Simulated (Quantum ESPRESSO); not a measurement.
# Bands by layer and vacuum level of bilayer T-HfS2, part 2 of 5

How far below the vacuum do the levels of bilayer T-HfS2 lie, and where along the normal do they sit?

Quantum ESPRESSO 7.5; DFT, PBEsol, plane waves, ultrasoft GBRV pseudopotentials, scalar-relativistic (the session's first sound run).

So far, gap on the k-mesh (eV): step 2 (relaxation) 1.24.

## Step 3: Self-consistent run

The self-consistent run comes first.

File scf.in:

```
&control
  calculation = 'scf'
  prefix = 'pes'
  outdir = './tmp'
  pseudo_dir = './pp'
  tprnfor = .true.
/
&system
  ibrav = 0
  nat = 6
  ntyp = 2
  ecutwfc = 40.0
  ecutrho = 200.0
  occupations = 'smearing'
  nbnd = 33
  smearing = 'fd'
  degauss = 0.00147
/
&electrons
  conv_thr = 3.6e-08
  mixing_beta = 0.3
  electron_maxstep = 120
  mixing_mode = 'local-TF'
/
ATOMIC_SPECIES
S 32.0600 s_pbesol_v1.4.uspp.F.UPF
Hf 178.4900 hf_pbesol_v1.uspp.F.UPF
CELL_PARAMETERS angstrom
 3.639663910 0.000000000 0.000000000
 -1.819831950 3.152039930 0.000000000
 0.000000000 0.000000000 23.914368010
ATOMIC_POSITIONS crystal
S 0.333333330 0.666666670 0.676103080
Hf 0.000000000 0.000000000 0.616802370
S 0.666666670 0.333333330 0.557486840
S 0.333333330 0.666666670 0.442513160
Hf 0.000000000 0.000000000 0.383197630
S 0.666666670 0.333333330 0.323896920
K_POINTS automatic
12 12 1 0 0 0
```

The run is started by

```sh
> OMP_NUM_THREADS=1 mpirun -n 4 pw.x -nk 4 -in scf.in > scf.out
```

The program printed:

```text
[banner, memory and clock lines left out]
Program PWSCF v.7.5 starts

          URL

     Message from routine setup:
     using ibrav=0 with symmetry is DISCOURAGED, use correct ibrav instead

     G-vector sticks info

     bravais-lattice index     =            0
     lattice parameter (alat)  =       6.8780  a.u.
     unit-cell volume          =    1851.4351 (a.u.)^3
     number of atoms/cell      =            6
     number of atomic types    =            2
     number of electrons       =        48.00
     number of Kohn-Sham states=           33
     kinetic-energy cutoff     =      40.0000  Ry
     charge density cutoff     =     200.0000  Ry
     scf convergence threshold =      3.6E-08
     mixing beta               =       0.3000
     number of iterations used =            8  local-TF  mixing
     Exchange-correlation= SLA  PW   PSX  PSC
                           (   1   4  10   8   0   0   0)

     celldm(1)=   6.877968  celldm(2)=   0.000000  celldm(3)=   0.000000
     celldm(4)=   0.000000  celldm(5)=   0.000000  celldm(6)=   0.000000

     crystal axes: (cart. coord. in units of alat)
               a(1) = (   1.000000   0.000000   0.000000 )
               a(2) = (  -0.500000   0.866025   0.000000 )
               a(3) = (   0.000000   0.000000   6.570488 )

     reciprocal axes: (cart. coord. in units 2 pi/alat)
               b(1) = (  1.000000  0.577351 -0.000000 )
               b(2) = (  0.000000  1.154701  0.000000 )
               b(3) = (  0.000000 -0.000000  0.152196 )

     PseudoPot. # 1 for S  read from file:
     ./pp/s_pbesol_v1.4.uspp.F.UPF
     Pseudo is Ultrasoft + core correction, Zval =  6.0
     Generated by new atomic code, or converted to UPF format
     Using radial grid of  907 points,  6 beta functions with:
                l(1) =   0
                l(2) =   0
                l(3) =   1
                l(4) =   1
                l(5) =   2
                l(6) =   2
     Q(r) pseudized with  8 coefficients,  rinner =    1.300   1.300   1.300
                                                       1.300   1.300

     PseudoPot. # 2 for Hf read from file:
     ./pp/hf_pbesol_v1.uspp.F.UPF
     Pseudo is Ultrasoft + core correction, Zval = 12.0
     Generated by new atomic code, or converted to UPF format
     Using radial grid of  921 points,  8 beta functions with:
                l(1) =   0
                l(2) =   0
                l(3) =   0
                l(4) =   1
                l(5) =   1
                l(6) =   2
                l(7) =   2
                l(8) =   3
     Q(r) pseudized with  6 coefficients,  rinner =    1.200   1.200   1.200
                                                       1.200   1.200   1.200
                                                       1.200

     atomic species   valence    mass     pseudopotential
     S                 6.00    32.06000     S ( 1.00)
     Hf               12.00   178.49000     Hf( 1.00)

     12 Sym. Ops., with inversion, found

   Cartesian axes

     site n.     atom                  positions (alat units)
         1        S      tau(   1) = (  -0.0000000   0.5773500   4.4423272  )
         2        Hf     tau(   2) = (   0.0000000   0.0000000   4.0526926  )
         3        S      tau(   3) = (   0.5000000   0.2886750   3.6629606  )
         4        S      tau(   4) = (  -0.0000000   0.5773500   2.9075274  )
         5        Hf     tau(   5) = (   0.0000000   0.0000000   2.5177954  )
         6        S      tau(   6) = (   0.5000000   0.2886750   2.1281608  )

     number of k points=    19  Fermi-Dirac smearing, width (Ry)=  0.0015
                       cart. coord. in units 2pi/alat
        k(    1) = (   0.0000000   0.0000000   0.0000000), wk =   0.0138889
        k(    2) = (   0.0000000   0.0962251   0.0000000), wk =   0.0833333
        k(    3) = (   0.0000000   0.1924502   0.0000000), wk =   0.0833333
        k(    4) = (   0.0000000   0.2886753   0.0000000), wk =   0.0833333
        k(    5) = (   0.0000000   0.3849004   0.0000000), wk =   0.0833333
        k(    6) = (   0.0000000   0.4811254   0.0000000), wk =   0.0833333
        k(    7) = (   0.0000000  -0.5773505   0.0000000), wk =   0.0416667
        k(    8) = (   0.0833333   0.1443376   0.0000000), wk =   0.0833333
        k(    9) = (   0.0833333   0.2405627   0.0000000), wk =   0.1666667
        k(   10) = (   0.0833333   0.3367878   0.0000000), wk =   0.1666667
        k(   11) = (   0.0833333   0.4330129   0.0000000), wk =   0.1666667
        k(   12) = (   0.0833333   0.5292380   0.0000000), wk =   0.1666667
        k(   13) = (   0.1666667   0.2886753   0.0000000), wk =   0.0833333
        k(   14) = (   0.1666667   0.3849004   0.0000000), wk =   0.1666667
        k(   15) = (   0.1666667   0.4811254   0.0000000), wk =   0.1666667
        k(   16) = (   0.1666667   0.5773505   0.0000000), wk =   0.0833333
        k(   17) = (   0.2500000   0.4330129   0.0000000), wk =   0.0833333
        k(   18) = (   0.2500000   0.5292380   0.0000000), wk =   0.1666667
        k(   19) = (   0.3333333   0.5773505   0.0000000), wk =   0.0277778

     Dense  grid:    88511 G-vectors     FFT dimensions: (  32,  32, 216)

     Smooth grid:    63151 G-vectors     FFT dimensions: (  27,  27, 192)

     Check: negative core charge=   -0.000017

     Initial potential from superposition of free atoms

     starting charge      43.9999, renormalised to      48.0000

     negative rho (up, down):  2.290E-01 0.000E+00
     Starting wfcs are   42 randomized atomic wfcs

     per-process dynamical memory:    87.5 Mb

     Self-consistent Calculation

     iteration #  1     ecut=    40.00 Ry     beta= 0.30
     Davidson diagonalization with overlap
     ethr =  1.00E-02,  avg # of iterations =  4.5

     negative rho (up, down):  2.149E-01 0.000E+00

     total energy              =    -414.48663927 Ry
     estimated scf accuracy    <       2.14650041 Ry

     iteration #  2     ecut=    40.00 Ry     beta= 0.30
     Davidson diagonalization with overlap
     ethr =  4.47E-03,  avg # of iterations =  1.0

     negative rho (up, down):  1.646E-01 0.000E+00

     total energy              =    -413.33399615 Ry
     estimated scf accuracy    <       1.52315451 Ry

     iteration #  3     ecut=    40.00 Ry     beta= 0.30
     Davidson diagonalization with overlap
     ethr =  3.17E-03,  avg # of iterations =  2.9

     negative rho (up, down):  1.733E-01 0.000E+00

     total energy              =    -413.85035979 Ry
     estimated scf accuracy    <       0.27207163 Ry

     iteration #  4     ecut=    40.00 Ry     beta= 0.30
[...]
estimated scf accuracy    <       0.00022039 Ry

     iteration #  9     ecut=    40.00 Ry     beta= 0.30
     Davidson diagonalization with overlap
     ethr =  4.59E-07,  avg # of iterations =  3.9

     negative rho (up, down):  2.243E-01 0.000E+00

     total energy              =    -413.81325521 Ry
     estimated scf accuracy    <       0.00018435 Ry

     iteration # 10     ecut=    40.00 Ry     beta= 0.30
     Davidson diagonalization with overlap
     ethr =  3.84E-07,  avg # of iterations =  3.2

     negative rho (up, down):  2.240E-01 0.000E+00

     total energy              =    -413.81328370 Ry
     estimated scf accuracy    <       0.00002254 Ry

     iteration # 11     ecut=    40.00 Ry     beta= 0.30
     Davidson diagonalization with overlap
     ethr =  4.70E-08,  avg # of iterations =  5.2

     negative rho (up, down):  2.240E-01 0.000E+00

     total energy              =    -413.81336191 Ry
     estimated scf accuracy    <       0.00025552 Ry

     iteration # 12     ecut=    40.00 Ry     beta= 0.30
     Davidson diagonalization with overlap
     ethr =  4.70E-08,  avg # of iterations =  1.2

     negative rho (up, down):  2.237E-01 0.000E+00

     total energy              =    -413.81324777 Ry
     estimated scf accuracy    <       0.00024577 Ry

     iteration # 13     ecut=    40.00 Ry     beta= 0.30
     Davidson diagonalization with overlap
     ethr =  4.70E-08,  avg # of iterations =  3.8

     negative rho (up, down):  2.236E-01 0.000E+00

     total energy              =    -413.81328078 Ry
     estimated scf accuracy    <       0.00000948 Ry

     iteration # 14     ecut=    40.00 Ry     beta= 0.30
     Davidson diagonalization with overlap
     ethr =  1.98E-08,  avg # of iterations =  1.0

     negative rho (up, down):  2.234E-01 0.000E+00

     total energy              =    -413.81328161 Ry
     estimated scf accuracy    <       0.00001063 Ry

     iteration # 15     ecut=    40.00 Ry     beta= 0.30
     Davidson diagonalization with overlap
     ethr =  1.98E-08,  avg # of iterations =  1.0

     negative rho (up, down):  2.235E-01 0.000E+00

     total energy              =    -413.81327709 Ry
     estimated scf accuracy    <       0.00001122 Ry

     iteration # 16     ecut=    40.00 Ry     beta= 0.30
     Davidson diagonalization with overlap
     ethr =  1.98E-08,  avg # of iterations =  2.2

     negative rho (up, down):  2.235E-01 0.000E+00

     total energy              =    -413.81327771 Ry
     estimated scf accuracy    <       0.00000120 Ry

     iteration # 17     ecut=    40.00 Ry     beta= 0.30
     Davidson diagonalization with overlap
     ethr =  2.51E-09,  avg # of iterations =  3.9

     negative rho (up, down):  2.235E-01 0.000E+00

     total energy              =    -413.81327798 Ry
     estimated scf accuracy    <       0.00000007 Ry

     iteration # 18     ecut=    40.00 Ry     beta= 0.30
     Davidson diagonalization with overlap
     ethr =  1.55E-10,  avg # of iterations =  4.5

     negative rho (up, down):  2.234E-01 0.000E+00

     End of self-consistent calculation

          k = 0.0000 0.0000 0.0000 (  7783 PWs)   bands (ev):

   -61.6407 -61.6407 -30.3242 -30.3240 -30.2089 -30.2088 -30.2088 -30.2088
   -12.8192 -12.6180 -11.3685 -11.0637  -4.3222  -3.5481  -2.5749  -2.5749
    -2.5385  -2.5385  -1.1287   0.0018   0.0813   0.0813   0.1958   0.1958
     2.1753   2.1754   2.2152   2.2152   3.0037   3.1106   5.2854   5.5962
     5.8843

          k = 0.0000 0.0962 0.0000 (  7820 PWs)   bands (ev):

   -61.6403 -61.6403 -30.3216 -30.3215 -30.2223 -30.2223 -30.2119 -30.2119
   -12.7372 -12.5364 -11.3697 -11.0781  -4.2357  -3.4891  -2.7610  -2.6594
    -2.5342  -2.4903  -0.8873  -0.4619  -0.3119  -0.1330   0.0018   0.0994
     2.2028   2.2588   2.4324   2.4755   3.1476   3.3240   5.3102   5.4383
     5.6425

          k = 0.0000 0.1925 0.0000 (  7868 PWs)   bands (ev):

   -61.6391 -61.6391 -30.3147 -30.3146 -30.2587 -30.2586 -30.2201 -30.2201
   -12.5057 -12.3076 -11.3714 -11.1168  -4.0087  -3.3685  -3.0993  -2.8004
    -2.4333  -2.3694  -1.4501  -1.3316  -0.5308  -0.4740  -0.3757   0.1117
     2.0634   2.1210   2.9749   2.9943   3.4799   3.7366   5.1398   5.2096
     5.8250

          k = 0.0000 0.2887 0.0000 (  7872 PWs)   bands (ev):

   -61.6375 -61.6375 -30.3099 -30.3099 -30.3027 -30.3027 -30.2312 -30.2311
   -12.1723 -11.9834 -11.3646 -11.1628  -3.8294  -3.3326  -3.3051  -2.9181
    -2.3773  -2.3350  -2.2429  -1.9926  -0.8566  -0.6888  -0.4751  -0.0783
     1.8251   1.8660   3.4733   3.5234   3.8179   4.0428   5.2365   5.5564
     5.7831

          k = 0.0000 0.3849 0.0000 (  7928 PWs)   bands (ev):

[...]
6.1923

          k = 0.0000 0.4811 0.0000 (  7944 PWs)   bands (ev):

[...]
6.4544

          k = 0.0000-0.5774 0.0000 (  7946 PWs)   bands (ev):

[...]
6.4563

          k = 0.0833 0.1443 0.0000 (  7841 PWs)   bands (ev):

[...]
5.6553

          k = 0.0833 0.2406 0.0000 (  7882 PWs)   bands (ev):

[...]
5.6035

          k = 0.0833 0.3368 0.0000 (  7914 PWs)   bands (ev):

[...]
5.8377

          k = 0.0833 0.4330 0.0000 (  7934 PWs)   bands (ev):

[...]
6.4913

          k = 0.0833 0.5292 0.0000 (  7925 PWs)   bands (ev):

[...]
6.5184

          k = 0.1667 0.2887 0.0000 (  7907 PWs)   bands (ev):

[...]
5.6952

          k = 0.1667 0.3849 0.0000 (  7931 PWs)   bands (ev):

[...]
6.3472

          k = 0.1667 0.4811 0.0000 (  7936 PWs)   bands (ev):

[...]
6.8076

          k = 0.1667 0.5774 0.0000 (  7919 PWs)   bands (ev):

[...]
6.6455

          k = 0.2500 0.4330 0.0000 (  7933 PWs)   bands (ev):

[...]
6.8615

          k = 0.2500 0.5292 0.0000 (  7938 PWs)   bands (ev):

   -61.6338 -61.6338 -30.3683 -30.3683 -30.3118 -30.3118 -30.2823 -30.2821
   -11.3432 -11.2785 -11.1747 -11.1466  -4.0043  -3.9796  -3.4354  -3.2299
    -2.8913  -2.8413  -1.9906  -1.8785  -1.8375  -1.5536  -1.2703  -1.2188
     2.7137   2.7524   3.5843   3.7585   4.0606   4.0768   5.7689   5.8907
     6.5652

          k = 0.3333 0.5774 0.0000 (  7875 PWs)   bands (ev):

   -61.6336 -61.6336 -30.3439 -30.3439 -30.3438 -30.3438 -30.2810 -30.2808
   -11.2405 -11.2405 -11.1776 -11.1776  -3.7824  -3.5222  -3.4867  -3.4867
    -3.2584  -3.2584  -1.8036  -1.7667  -1.7667  -1.5030  -1.5030  -1.3830
     2.7907   2.9447   3.7248   3.7248   3.9288   3.9288   6.0495   6.0496
     6.4209

     the Fermi energy is     0.6020 ev

!    total energy              =    -413.81327799 Ry
     estimated scf accuracy    <       0.00000002 Ry
     smearing contrib. (-TS)   =      -0.00000000 Ry
     internal energy E=F+TS    =    -413.81327799 Ry

     The total energy is F=E-TS. E is the sum of the following terms:
     one-electron contribution =   -1776.09201918 Ry
     hartree contribution      =     891.51643689 Ry
     xc contribution           =    -184.04599599 Ry
     ewald contribution        =     654.80830029 Ry

     convergence has been achieved in  18 iterations

     negative rho (up, down):  2.234E-01 0.000E+00

     Forces acting on atoms (cartesian axes, Ry/au):

     atom    1 type  1   force =     0.00000000    0.00000000    0.00259675
     atom    2 type  2   force =     0.00000000   -0.00000000    0.00260830
     atom    3 type  1   force =     0.00000000   -0.00000000    0.00060766
     atom    4 type  1   force =     0.00000000    0.00000000   -0.00060766
     atom    5 type  2   force =     0.00000000    0.00000000   -0.00260830
     atom    6 type  1   force =     0.00000000   -0.00000000   -0.00259675

     Total force =     0.005276     Total SCF correction =     0.000067

     XML data file, charge density, pseudopotentials, collected wavefunctions

                                        0.00s GPU  (     425 calls)
```

Elapsed: 75 s, on 4 MPI ranks of Arm Neoverse V1, shared host.

This step gave:

```
free energy       : -5630.2165 eV
Fermi energy      : 0.6020 eV
gap on the k-mesh : 1.250 eV
```

## Step 4: Planar potential and vacuum level

pp.x writes the bare plus Hartree potential and average.x takes its planar mean, whose flat part in the vacuum is the vacuum level.

File pp.in:

```
&inputpp
  prefix = 'pes'
  outdir = './tmp'
  filplot = 'v.dat'
  plot_num = 11
/
```

File average.in:

```
1
v.dat
1.0
400
3
3.779
```

The run is started by

```sh
> OMP_NUM_THREADS=1 pp.x -in pp.in > pp.out
> OMP_NUM_THREADS=1 average.x < average.in > average.out
```

The program printed:

```text
[banner, memory and clock lines left out]
Program POST-PROC v.7.5 starts

          URL

     ./tmp/pes.save/

     IMPORTANT: XC functional enforced from input :
     Exchange-correlation= PBESOL
                           (   1   4  10   8   0   0   0)
     Any further DFT definition will be discarded
     Please, verify this is what you really want

     G-vector sticks info

     Check: negative core charge=   -0.000017

     negative rho (up, down):  2.234E-01 0.000E+00

     Calling punch_plot, plot_num =  11
     Writing data to file  v.dat
     Message from routine chdens:
     namelist plot not found or invalid, exiting
```

The job ended after 2.8 s (1 MPI rank).

This step gave:

* ionisation potential, upper face: 6.410 eV
* upper vacuum level less the lowest empty level (Kohn–Sham affinity): 5.16 eV
* ionisation potential, lower face: 6.410 eV

The planar mean, electrostatic potential oscillates, so the rows of the table below give means over windows of 1 Å about each position, cut where the curve ends. Its maxima inside the range that stand out by 2 % of the span (Å: eV): 9.1: -4.59, 12.0: 5.41, 14.8: -4.59. Its minima: 7.8: -9.42, 10.5: -9.47, 13.4: -9.47, 16.1: -9.42.

From the valence-band maximum. Table of planar mean, electrostatic potential by z; means over each step:

z (Å), planar mean, electrostatic potential (eV) and a bar from the least value:
```
        0       6.41 ##############################
        1       6.41 ##############################
        2       6.41 ##############################
        3       6.41 ##############################
        4       6.41 ##############################
        5       6.40 ##############################
        6       6.17 #############################
        7       1.39 ###################
        8      -7.65 
        9      -4.94 ######
       10      -6.61 ##
       11      -3.10 ##########
       12       4.88 ###########################
       13      -4.22 #######
       14      -6.24 ###
       15      -4.96 ######
       16      -7.69 
       17       2.38 #####################
       18       6.23 ##############################
       19       6.40 ##############################
       20       6.41 ##############################
       21       6.41 ##############################
       22       6.41 ##############################
       23       6.41 ##############################
```

[end of part 2 of 5]

[Logs are printed without paths, hosts, clocks, repeated set-up lines and the standing remarks that a program may print on its own settings, such as how far it seeks lower states.]

[Hosts, paths, dates, database ids (printed as entryN), source tags and the programs' standing remarks are cut or masked in the printed files.]

[Maps of the electrostatic potential energy from the unnamed code leave out the sawtooth potential of an applied field or a dipole correction, so their vacuum need not be flat; work functions include it.]
